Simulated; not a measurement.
## H_O in ZnO (P6_3mc), charge +1

How does the lattice of ZnO (P6_3mc) respond to H_O at charge +1, and which states lie at the filling edge? The model is a cell of 72 host atoms with 1 O taken out and 1 H put in.

Calculated with an electronic-structure code; plane-wave PAW DFT, r2SCAN; relaxation and single points of a defect supercell at fixed charge in a uniform background.

### Step 1. The starting structure

The cell holds 72 atoms: 36 Zn, 35 O and 1 H. Its edges and angles: a = 9.705 Å, b = 9.705 Å, c = 10.424 Å, α = 90.0°, β = 90.0°, γ = 120.0°. It derives from ZnO (space group P6_3mc). Nearest the centre at fractional (0.556, 0.444, 0.440): H35 at 0.00 Å, Zn30 at 1.97 Å, Zn62 at 1.97 Å, Zn38 at 1.97 Å, Zn33 at 1.98 Å, O32 at 3.21 Å, O28 at 3.21 Å, O64 at 3.21 Å. The cell carries charge +1.

The host's dielectric constants go in as inputs: (5.30, 5.30, 5.34) for the electrons alone, (10.07, 10.07, 10.93) with the ions, from a response run on this crystal (DFPT, PBEsol) at that run's own cell.

The cell's shortest repeat is 9.7 Å.

### Step 2. Relaxation, r2SCAN

Random displacements of about 0.05 Å break the site symmetry at the start, so that the relaxation can reach a distorted minimum if there is one. Forces are taken at one point at (¼, ¼, ¼). The cell holds 1 electron fewer than the neutral one, with a uniform background that keeps it neutral on the whole.

qp1.relax/input.yaml reads:

```yaml
crystal:
  lattice:
    - [9.70468648, 0.0, 0.0]
    - [-4.85234324, 8.40450503, 0.0]
    - [0.0, 0.0, 10.424417]
  atoms:
    - { symbol: Zn, position: [0.22222222, 0.11111111, 0.25020876] }
    - { symbol: Zn, position: [0.11111111, 0.22222222, 0.00020876] }
    - { symbol: O, position: [0.22222222, 0.11111111, 0.43994624] }
    - { symbol: O, position: [0.11111111, 0.22222222, 0.18994624] }
    - { symbol: Zn, position: [0.22222222, 0.11111111, 0.75020876] }
    - { symbol: Zn, position: [0.11111111, 0.22222222, 0.50020876] }
    - { symbol: O, position: [0.22222222, 0.11111111, 0.93994624] }
    - { symbol: O, position: [0.11111111, 0.22222222, 0.68994624] }
    - { symbol: Zn, position: [0.22222222, 0.44444444, 0.25020876] }
    - { symbol: Zn, position: [0.11111111, 0.55555556, 0.00020876] }
    - { symbol: O, position: [0.22222222, 0.44444444, 0.43994624] }
    - { symbol: O, position: [0.11111111, 0.55555556, 0.18994624] }
    - { symbol: Zn, position: [0.22222222, 0.44444444, 0.75020876] }
    - { symbol: Zn, position: [0.11111111, 0.55555556, 0.50020876] }
    - { symbol: O, position: [0.22222222, 0.44444444, 0.93994624] }
    - { symbol: O, position: [0.11111111, 0.55555556, 0.68994624] }
    - { symbol: Zn, position: [0.22222222, 0.77777778, 0.25020876] }
    - { symbol: Zn, position: [0.11111111, 0.88888889, 0.00020876] }
    - { symbol: O, position: [0.22222222, 0.77777778, 0.43994624] }
    - { symbol: O, position: [0.11111111, 0.88888889, 0.18994624] }
    - { symbol: Zn, position: [0.22222222, 0.77777778, 0.75020876] }
    - { symbol: Zn, position: [0.11111111, 0.88888889, 0.50020876] }
    - { symbol: O, position: [0.22222222, 0.77777778, 0.93994624] }
    - { symbol: O, position: [0.11111111, 0.88888889, 0.68994624] }
    - { symbol: Zn, position: [0.55555556, 0.11111111, 0.25020876] }
    - { symbol: Zn, position: [0.44444444, 0.22222222, 0.00020876] }
    - { symbol: O, position: [0.55555556, 0.11111111, 0.43994624] }
    - { symbol: O, position: [0.44444444, 0.22222222, 0.18994624] }
    - { symbol: Zn, position: [0.55555556, 0.11111111, 0.75020876] }
    - { symbol: Zn, position: [0.44444444, 0.22222222, 0.50020876] }
    - { symbol: O, position: [0.55555556, 0.11111111, 0.93994624] }
    - { symbol: O, position: [0.44444444, 0.22222222, 0.68994624] }
    - { symbol: Zn, position: [0.55555556, 0.44444444, 0.25020876] }
    - { symbol: Zn, position: [0.44444444, 0.55555556, 0.00020876] }
    - { symbol: H, position: [0.55555556, 0.44444444, 0.43994624] }
    - { symbol: O, position: [0.44444444, 0.55555556, 0.18994624] }
    - { symbol: Zn, position: [0.55555556, 0.44444444, 0.75020876] }
    - { symbol: Zn, position: [0.44444444, 0.55555556, 0.50020876] }
    - { symbol: O, position: [0.55555556, 0.44444444, 0.93994624] }
    - { symbol: O, position: [0.44444444, 0.55555556, 0.68994624] }
    - { symbol: Zn, position: [0.55555556, 0.77777778, 0.25020876] }
    - { symbol: Zn, position: [0.44444444, 0.88888889, 0.00020876] }
    - { symbol: O, position: [0.55555556, 0.77777778, 0.43994624] }
    - { symbol: O, position: [0.44444444, 0.88888889, 0.18994624] }
    - { symbol: Zn, position: [0.55555556, 0.77777778, 0.75020876] }
    - { symbol: Zn, position: [0.44444444, 0.88888889, 0.50020876] }
    - { symbol: O, position: [0.55555556, 0.77777778, 0.93994624] }
    - { symbol: O, position: [0.44444444, 0.88888889, 0.68994624] }
    - { symbol: Zn, position: [0.88888889, 0.11111111, 0.25020876] }
    - { symbol: Zn, position: [0.77777778, 0.22222222, 0.00020876] }
    - { symbol: O, position: [0.88888889, 0.11111111, 0.43994624] }
    - { symbol: O, position: [0.77777778, 0.22222222, 0.18994624] }
    - { symbol: Zn, position: [0.88888889, 0.11111111, 0.75020876] }
    - { symbol: Zn, position: [0.77777778, 0.22222222, 0.50020876] }
    - { symbol: O, position: [0.88888889, 0.11111111, 0.93994624] }
    - { symbol: O, position: [0.77777778, 0.22222222, 0.68994624] }
    - { symbol: Zn, position: [0.88888889, 0.44444444, 0.25020876] }
    - { symbol: Zn, position: [0.77777778, 0.55555556, 0.00020876] }
    - { symbol: O, position: [0.88888889, 0.44444444, 0.43994624] }
    - { symbol: O, position: [0.77777778, 0.55555556, 0.18994624] }
    - { symbol: Zn, position: [0.88888889, 0.44444444, 0.75020876] }
    - { symbol: Zn, position: [0.77777778, 0.55555556, 0.50020876] }
    - { symbol: O, position: [0.88888889, 0.44444444, 0.93994624] }
    - { symbol: O, position: [0.77777778, 0.55555556, 0.68994624] }
    - { symbol: Zn, position: [0.88888889, 0.77777778, 0.25020876] }
    - { symbol: Zn, position: [0.77777778, 0.88888889, 0.00020876] }
    - { symbol: O, position: [0.88888889, 0.77777778, 0.43994624] }
    - { symbol: O, position: [0.77777778, 0.88888889, 0.18994624] }
    - { symbol: Zn, position: [0.88888889, 0.77777778, 0.75020876] }
    - { symbol: Zn, position: [0.77777778, 0.88888889, 0.50020876] }
    - { symbol: O, position: [0.88888889, 0.77777778, 0.93994624] }
    - { symbol: O, position: [0.77777778, 0.88888889, 0.68994624] }
  host:
    repeats: [3, 3, 2]
    atoms:
      - { symbol: Zn, position: [0.66666667, 0.33333333, 0.50041752] }
      - { symbol: Zn, position: [0.33333333, 0.66666667, 0.00041752] }
      - { symbol: O, position: [0.66666667, 0.33333333, 0.87989248] }
      - { symbol: O, position: [0.33333333, 0.66666667, 0.37989248] }
total_charge: 1
basis:
  ecutwfc: 500
  xc_grid: 2
hamiltonian:
  xc: r2scan
  pseudopotentials: { kind: paw, paw: { folder: soft_1 } }
kpoints:
  mp_grid: { grid: [1, 1, 1], shift: [0.25, 0.25, 0.25] }
scf:
  occupations: { method: fixed }
  max_iter: 60
output:
  forces: true
  charged_corrections:
    epsilon: [5.3, 5.3, 5.34]
    static_epsilon: [10.07, 10.07, 10.93]
    defect_position: [0.555556, 0.444444, 0.439946]
relax:
  f_tol: 0.02
  max_steps: 80
  random_displacement: { amplitude: 0.05, seed: 540 }
checkpoint:
  write: "../qp1.relax.run"
  compress: false
  write_wavefunctions: true
  write_every: 100000
```

The run is started by

```console
$ dft run input.yaml --threads 4 --pin off --max-ram 15073MiB --backend cpu --events-out ev --progress --plain --runs-dir out
```

Numbers of over 12 decimals in the logs are rounded to 6 here.

Log:

```text
[... repeated set-up lines and file paths are left out, and long positions are rounded to six places ...]
Engine: dft, aarch64-unknown-linux-gnu
Pseudopotentials: kind: paw
Pseudopotential: Zn, paw, valence charge 12, recommended cutoff 500 eV (meta_gga), soft_1/Zn.paw
Pseudopotential: O, paw, valence charge 6, recommended cutoff 500 eV (meta_gga), soft_1/O.paw
Pseudopotential: H, paw, valence charge 1, recommended cutoff 500 eV (meta_gga), soft_1/H.paw
Functional definition: r2SCAN
  parameter k0 = 0.174
  parameter k1 = 0.065
  parameter a1 = 4.9479
  exchange = r2scan_x(k0 = k0, k1 = k1, a1 = a1)
  correlation = r2scan_c
Crystal: 72 atoms, lattice volume = 850.248 Å³
Basis set: ecut = 500 eV, 21561 PW (Γ), exchange–correlation on 144×144×160 points (8 copies of the dense FFT grid, shifted against one another)
Bands: 393, of which v1, the nominal top of the filled ones, is band 321 counted from 1 (320 counted from 0)
Symmetry: 1 space group operations
k-points: 1
Non-local potential: Zn, projectors of the file, l = 0: 2, l = 1: 2, l = 2: 3, l = 3: 1
Non-local potential: O, projectors of the file, l = 0: 2, l = 1: 2, l = 2: 1
Non-local potential: H, projectors of the file, l = 0: 2, l = 1: 1
PAW form: soft (Blöchl's): semilocal exchange-correlation on the pseudo side does not see the compensation charge
PAW frozen core: Zn, regenerated for the run's functional (the file was generated under x = pbe(κ = 0.804, μ = 0.219515), c = pbe(β = 0.066725))
PAW frozen core: O, regenerated for the run's functional (the file was generated under x = pbe(κ = 0.804, μ = 0.219515), c = pbe(β = 0.066725))
PAW one-centre angular grid: Zn, 590 points (default); XC on 160 Gauss nodes
PAW one-centre angular grid: O, 302 points (default); XC on 160 Gauss nodes
PAW one-centre angular grid: H, 302 points (default); XC on 160 Gauss nodes
Initial density: superposition of atomic densities (chi_scale 0.1, normalization cell, long waves kept (reshape's long-wave potential 0.46 eV rms))
Initial wavefunctions: pseudopotential atomic-orbital guess
Functional: x = r2scan, c = r2scan; τ floored in thin density (d = 2e-4 eV/Å³)
SCF iter   1: F=—  HF=-139691.883158 eV  |F-HF|=—  |Δ(HF+E_count)|=         —  Δρ=1.30e-1  dr2=7.59e1  dr2_τ=1.41e0  ethr=3.10e-3  ⟨swp⟩=5.0  Hψ=1431  notcnv=0  defer=69
preconditioner: auto → Resta (q_TF=auto, 2.603 Å⁻¹)  ε∞=5.8  [insulator: Δε(μ)=2.733 eV  Ē_g=14.799 eV  n_scr=242 (ndim 8)  ℏωp=32.3 eV  f_vac=0.000  ε∞_Penn≈5.8]
SCF iter   2: F=—  HF=-139671.932340 eV  |F-HF|=—  |Δ(HF+E_count)|=    2.00e1  Δρ=3.10e-2  dr2=7.23e0  dr2_τ=3.29e-1  ethr=3.10e-3  ⟨swp⟩=3.0  Hψ=726  notcnv=0  defer=69
SCF iter   3: F=—  HF=-139670.874719 eV  |F-HF|=—  |Δ(HF+E_count)|=    1.06e0  Δρ=2.18e-2  dr2=3.36e0  dr2_τ=6.77e-2  ethr=1.13e-3  ⟨swp⟩=2.0  Hψ=716  notcnv=0  defer=69
SCF iter   4: F=—  HF=-139670.877467 eV  |F-HF|=—  |Δ(HF+E_count)|=   2.75e-3  Δρ=8.78e-3  dr2=3.15e-1  dr2_τ=1.22e-2  ethr=5.24e-4  ⟨swp⟩=2.0  Hψ=619  notcnv=0  defer=69
SCF iter   5: F=—  HF=-139671.116561 eV  |F-HF|=—  |Δ(HF+E_count)|=   2.39e-1  Δρ=4.10e-3  dr2=1.25e-1  dr2_τ=7.30e-3  ethr=4.90e-5  ⟨swp⟩=3.0  Hψ=717  notcnv=0  defer=70
SCF iter   6: F=—  HF=-139671.079280 eV  |F-HF|=—  |Δ(HF+E_count)|=   3.73e-2  Δρ=1.66e-3  dr2=1.28e-2  dr2_τ=1.08e-4  ethr=1.95e-5  ⟨swp⟩=2.0  Hψ=649  notcnv=0  defer=70
SCF iter   7: F=—  HF=-139671.083674 eV  |F-HF|=—  |Δ(HF+E_count)|=   4.39e-3  Δρ=7.51e-4  dr2=2.91e-3  dr2_τ=1.83e-4  ethr=2.00e-6  ⟨swp⟩=2.0  Hψ=653  notcnv=0  defer=70
SCF iter   8: F=—  HF=-139671.083503 eV  |F-HF|=—  |Δ(HF+E_count)|=   1.71e-4  Δρ=3.34e-4  dr2=5.49e-4  dr2_τ=1.10e-5  ethr=4.54e-7  ⟨swp⟩=2.0  Hψ=618  notcnv=0  defer=70
SCF iter   9: F=—  HF=-139671.083466 eV  |F-HF|=—  |Δ(HF+E_count)|=   3.70e-5  Δρ=5.20e-5  dr2=2.09e-5  dr2_τ=1.05e-6  ethr=8.55e-8  ⟨swp⟩=2.0  Hψ=642  notcnv=0  defer=70
SCF iter  10: F=-139671.083463 eV  HF=-139671.083472 eV  |F-HF|=9.19e-6  |Δ(HF+E_count)|=   5.84e-6  Δρ=4.01e-5  dr2=9.53e-6  dr2_τ=9.66e-7  ethr=1.56e-9  ⟨swp⟩=4.0  Hψ=1325  notcnv=0
SCF 1 converged in 10 iterations: F = -139671.083463 eV  dr2 = 9.53e-6
  greatest PAW one-centre occupation: 0.988 electrons in one spin orbital (limit 2), on the Zn atom at site 29 (counted from 0), in its partial waves of l = 2
relax step   1: F+E_penalty+E_count = -139671.08346264 eV  Δ(F+E_penalty+E_count) = +0.000e0 eV  max|allowed force component| = 1.522e0 eV/Å  Δτ_max = 0.0000 Å  (10 SCF iters, dr2 threshold 1.00e-5 eV, accepted)
[... the SCF cycles and remarks between the steps are left out from here to the last step ...]
relax step   2: F+E_penalty+E_count = -139671.93875078 eV  Δ(F+E_penalty+E_count) = -8.553e-1 eV  max|allowed force component| = 8.931e-1 eV/Å  Δτ_max = 0.0512 Å  (6 SCF iters, dr2 threshold 1.00e-4 eV, accepted)
relax step   3: F+E_penalty+E_count = -139672.43561037 eV  Δ(F+E_penalty+E_count) = -4.969e-1 eV  max|allowed force component| = 1.479e-1 eV/Å  Δτ_max = 0.0553 Å  (7 SCF iters, dr2 threshold 4.99e-5 eV, accepted)
relax step   4: F+E_penalty+E_count = -139672.44751149 eV  Δ(F+E_penalty+E_count) = -1.190e-2 eV  max|allowed force component| = 3.561e-2 eV/Å  Δτ_max = 0.0304 Å  (7 SCF iters, dr2 threshold 1.37e-6 eV, accepted)
SCF iter   1: F=—  HF=-139672.446709 eV  |F-HF|=—  |Δ(HF+E_count)|=         —  Δρ=5.62e-4  dr2=1.29e-3  dr2_τ=5.93e-3  ethr=2.02e-6  ⟨swp⟩=5.0  Hψ=889  notcnv=0  defer=70
SCF iter   2: F=—  HF=-139672.447962 eV  |F-HF|=—  |Δ(HF+E_count)|=   1.25e-3  Δρ=2.99e-4  dr2=3.21e-4  dr2_τ=8.02e-6  ethr=2.01e-7  ⟨swp⟩=2.0  Hψ=751  notcnv=0  defer=70
SCF iter   3: F=—  HF=-139672.447937 eV  |F-HF|=—  |Δ(HF+E_count)|=   2.52e-5  Δρ=6.57e-5  dr2=2.48e-5  dr2_τ=2.17e-6  ethr=5.00e-8  ⟨swp⟩=2.0  Hψ=603  notcnv=0  defer=68
SCF iter   4: F=—  HF=-139672.448634 eV  |F-HF|=—  |Δ(HF+E_count)|=   6.97e-4  Δρ=3.14e-5  dr2=4.99e-6  dr2_τ=3.57e-7  ethr=3.87e-9  ⟨swp⟩=2.0  Hψ=648  notcnv=0  defer=66
SCF iter   5: F=—  HF=-139672.448633 eV  |F-HF|=—  |Δ(HF+E_count)|=   1.35e-6  Δρ=9.78e-6  dr2=8.21e-7  dr2_τ=2.43e-8  ethr=7.77e-10  ⟨swp⟩=2.0  Hψ=613  notcnv=0  defer=66
SCF iter   6: F=—  HF=-139672.448633 eV  |F-HF|=—  |Δ(HF+E_count)|=   1.96e-7  Δρ=6.18e-6  dr2=2.73e-7  dr2_τ=2.45e-8  ethr=1.28e-10  ⟨swp⟩=2.0  Hψ=648  notcnv=0  defer=66
SCF iter   7: F=-139672.448633 eV  HF=-139672.448633 eV  |F-HF|=1.51e-9  |Δ(HF+E_count)|=   4.69e-8  Δρ=1.29e-6  dr2=1.06e-8  dr2_τ=3.39e-10  ethr=1.56e-11  ⟨swp⟩=4.0  Hψ=1325  notcnv=0
SCF 5 converged in 7 iterations: F = -139672.448633 eV  dr2 = 1.06e-8
relax step   5: F+E_penalty+E_count = -139672.44863319 eV  Δ(F+E_penalty+E_count) = -1.122e-3 eV  max|allowed force component| = 1.626e-2 eV/Å  Δτ_max = 0.0093 Å  (7 SCF iters, accepted)
NSCF: frozen V_eff on 1 k-points
the band table was solved once a step of the walk had ended and its energy, with any forces and stress, was formed, with the checks that follow a solve (1544 applications of the Hamiltonian). They found nothing against the state; [...]
iter 1 solved again at ethr=1.66e-12 eV; its pass at ethr=3.10e-3 eV (dr2=1.06e-8 eV) is discarded
SCF iter   1: F=—  HF=-139672.448633 eV  |F-HF|=—  |Δ(HF+E_count)|=         —  Δρ=1.29e-6  dr2=1.06e-8  dr2_τ=3.39e-10  ethr=1.66e-12  ⟨swp⟩=2.0  Hψ=1388  notcnv=0
SCF iter   2: F=-139672.448633 eV  HF=-139672.448633 eV  |F-HF|=1.75e-10  |Δ(HF+E_count)|=   2.50e-9  Δρ=7.43e-7  dr2=4.82e-9  dr2_τ=1.05e-10  ethr=1.65e-12  ⟨swp⟩=2.0  Hψ=718  notcnv=0
SCF 6 converged in 2 iterations: F = -139672.448633 eV  dr2 = 4.82e-9
NSCF: frozen V_eff on 1 k-points
the band table was solved once a step of the walk had ended and its energy, with any forces and stress, was formed, with the checks that follow a solve (1114 applications of the Hamiltonian). They found nothing against the state; [...]
SCF converged after 2 iterations
Free energy (F): -139672.448633 eV
Harris-Foulkes:  -139672.448633 eV  (|F-HF|=1.75e-10)
Internal energy: -139672.448633 eV  (E = F + TS)
E sigma→0 (E₀):  -139672.448633 eV
Fermi energy:    6.648281 eV
--- Per-component energies (eV) ---
  E_band       = 813.588918
  E_kinetic    = 11166.183829
  E_local      = -80174.973279  (includes V_loc(G=0)·N_el)
  E_nonlocal   = 31750.402150
  E_hartree    = 30272.968278
  E_xc         = -4972.392073
  E_vxc        = -5381.150962  (∫ρ·V_xc dr)
  E_paw        = -74834.013205  (= ΣΔE_a)
  E_vpaw       = -17409.054063  (= ΣTr[D̂ρ^β])
  E_aug_tail   = 0.011504  (compensation charges beyond the density's cutoff)
  E_vtau       = 316.233780  (kinetic-family band-sum trace: ∫τ·v_τ [+ j·A + Jᵃ·Aᵃ] dr)
  E_ewald      = -52872.943690
  E_core_change = -7.692147  (= ΣΔE_core)
  E_smearing   = -0.000000  (= −TS)
  E_closure    = 0.000000  (closes the sum)
  E_deformation_potential = 14.049219  (in the stress; not in F)
  Σ components = -139672.448633   (vs F -139672.448633, Δ=0.00e0)
--- Forces (eV/Å), atoms counted from 1 ---
  atom   1  Zn     0.00203648     0.00189028     0.00053934
  atom   2  Zn    -0.00463093    -0.00702894    -0.00191040
  [... 25 atoms left out ...]
  atom  28  O     -0.00051894    -0.00098093    -0.00058527
  [... 1 atom left out ...]
  atom  30  Zn     0.00258496    -0.00012831    -0.00769053
  [... 1 atom left out ...]
  atom  32  O      0.00231621     0.00339640    -0.00233219
  atom  33  Zn    -0.00471304    -0.00271258    -0.00620655
  [... 1 atom left out ...]
  atom  35  H     -0.00809369     0.00025727     0.00679507
  [... 2 atoms left out ...]
  atom  38  Zn     0.01628738    -0.00728658    -0.00177551
  [... 1 atom left out ...]
  atom  40  O     -0.00260111     0.00034394    -0.00277060
  [... 19 atoms left out ...]
  atom  60  O     -0.00063779    -0.00146379     0.00268585
  [... 1 atom left out ...]
  atom  62  Zn     0.00769489     0.00017048    -0.00027841
  [... 1 atom left out ...]
  atom  64  O     -0.00055908     0.00065719    -0.00765386
  [... 8 atoms left out ...]
  max |Σ_I F_I| component: 3.73e-2 eV/Å
--- Charged-cell corrections in eV (Makov–Payne, q = +1.000 e, ε = [10.070, 10.070, 10.930]) ---
  F (periodic)     = -139672.448633  (uncorrected; the corrections below are reported, never added to it)
  E_corr1          = +0.209311  (monopole, q²α_M/2ε̄L, of the cell on which ε is isotropic)
  F Makov-Payne    = -139672.239322  (F + E_corr1; no measured alignment; for a localised charge, not one spread in a band: unchecked)
  no potential alignment in this run, which stands beside a crystal: run the host's input off dft write-host-input, and read the two finished runs by dft place-levels (neither reads a slab, a wire or a sheet, whose cell leaves a vacuum)
--- Band table (eV) ---
  k-point 0: bands = ["-12.1564", "-12.0454", "-12.0303", "-11.9840", [... 385 left out ...] "17.4692", "17.6083", "17.7419", "17.7759"]
--- Relaxed structure (5 steps of the walk, 5 accepted, 0 SCFs on fresh bases) ---
  F+E_penalty+E_count = -139672.44863319 eV   max|allowed force component| = 1.626e-2 eV/Å
  atoms:
    - { symbol: Zn, position: [0.219865, 0.109886, 0.248730] }
    - { symbol: Zn, position: [0.110359, 0.222526, -0.001044] }
    [... 25 atoms left out ...]
    - { symbol: O, position: [0.444713, 0.223566, 0.193323] }
    [... 1 atom left out ...]
    - { symbol: Zn, position: [0.438892, 0.212102, 0.502945] }
    [... 1 atom left out ...]
    - { symbol: O, position: [0.445286, 0.224354, 0.688341] }
    - { symbol: Zn, position: [0.555562, 0.444861, 0.241477] }
    [... 1 atom left out ...]
    - { symbol: H, position: [0.556522, 0.447836, 0.442029] }
    [... 2 atoms left out ...]
    - { symbol: Zn, position: [0.441918, 0.558188, 0.501165] }
    [... 1 atom left out ...]
    - { symbol: O, position: [0.445689, 0.554325, 0.687553] }
    [... 19 atoms left out ...]
    - { symbol: O, position: [0.776630, 0.554749, 0.192930] }
    [... 1 atom left out ...]
    - { symbol: Zn, position: [0.781854, 0.558040, 0.501240] }
    [... 1 atom left out ...]
    - { symbol: O, position: [0.774979, 0.554025, 0.687624] }
    [... 8 atoms left out ...]
```

The job ended after 2.6 min (4 threads of Arm Neoverse V2, shared host; peak memory 2.8 GiB).

Step by step:

```tsv
step	energy less that of the first step (eV)	largest force component (eV/Å)
1	0.0000	1.5223
2	-0.8553	0.8931
3	-1.3521	0.1479
4	-1.3640	0.0356
5	-1.3652	0.0163
```

The atoms that moved most (Å, from the sites as typed, ahead of the random displacement, the mean shift of all atoms taken out):

```tsv
atom	dx	dy	dz	length
Zn30	-0.002	-0.084	0.033	0.091
Zn33	0.001	0.004	-0.086	0.086
Zn37	0.002	0.000	0.047	0.047
Zn38	-0.035	0.023	0.015	0.044
O28	-0.001	0.012	0.040	0.042
Zn62	0.030	0.022	0.015	0.040
H35	-0.004	0.029	0.026	0.040
O39	-0.004	0.003	0.037	0.038
```

The largest force component ends at 0.0163 eV/Å, within the tolerance of 0.02 eV/Å. The energy fell by 1.37 eV, counted from the randomly displaced start.

Neighbours of H35 at the end:

```tsv
atom	distance (Å)
Zn38	1.989
Zn62	1.992
Zn30	2.081
Zn33	2.091
O40	3.144
O64	3.151
O32	3.181
O43	3.186
O36	3.186
O67	3.188
O60	3.188
O28	3.205
O11	3.206
O59	3.213
O3	3.242
O27	3.242
```

[end of part 1 of 2]

[Logs are printed without paths, hosts, clocks, repeated set-up lines and the standing remarks that a program may print on its own settings, such as how far it seeks lower states.]

[Hosts, paths, dates, database ids (printed as entryN), source tags and the programs' standing remarks are cut or masked in the printed files.]

[A defect's name tells the site on which it was built; relaxed atoms can leave that site.]

[For some hosts the program warned that the k-mesh of the response run may be too coarse for force constants and the static dielectric constant; such warnings are not shown here.]
